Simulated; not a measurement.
```
CsBr (Pm-3m): the cell at rest
1.0
     4.38931    0.00000    0.00000
     0.00000    4.38931    0.00000
     0.00000    0.00000    4.38931
Cs Br
1 1
Direct
  0.00000 0.00000 0.00000
  0.50000 0.50000 0.50000
# method: DFT PBE, scalar-relativistic, plane waves, PAW
# program: unnamed code
# settings of one run: cutoff 420 eV, 8×8×8 k-mesh, fixed occupations
# cost: 3 runs, 4.4 s in all on 4 threads of Arm Neoverse V1, shared host (the runs of this entry)
# notes: The database entry behind the starting cell differs from later determinations by our own check (0.1 to 0.3 % short, probably kX units). Spin-orbit coupling is left out, which can matter for the heavy elements here.
# space group after relaxation (within 0.01 Å): Pm-3m
# lattice constant a: 4.389 Å
# lattice constant b: 4.389 Å
# lattice constant c: 4.389 Å
# volume per atom: 42.3 Å³
# gap on the k-mesh: 4.25 eV
```

[Logs are printed without paths, hosts, clocks, repeated set-up lines and the standing remarks that a program may print on its own settings, such as how far it seeks lower states.]

[Hosts, paths, dates, database ids (printed as entryN), source tags and the programs' standing remarks are cut or masked in the printed files.]
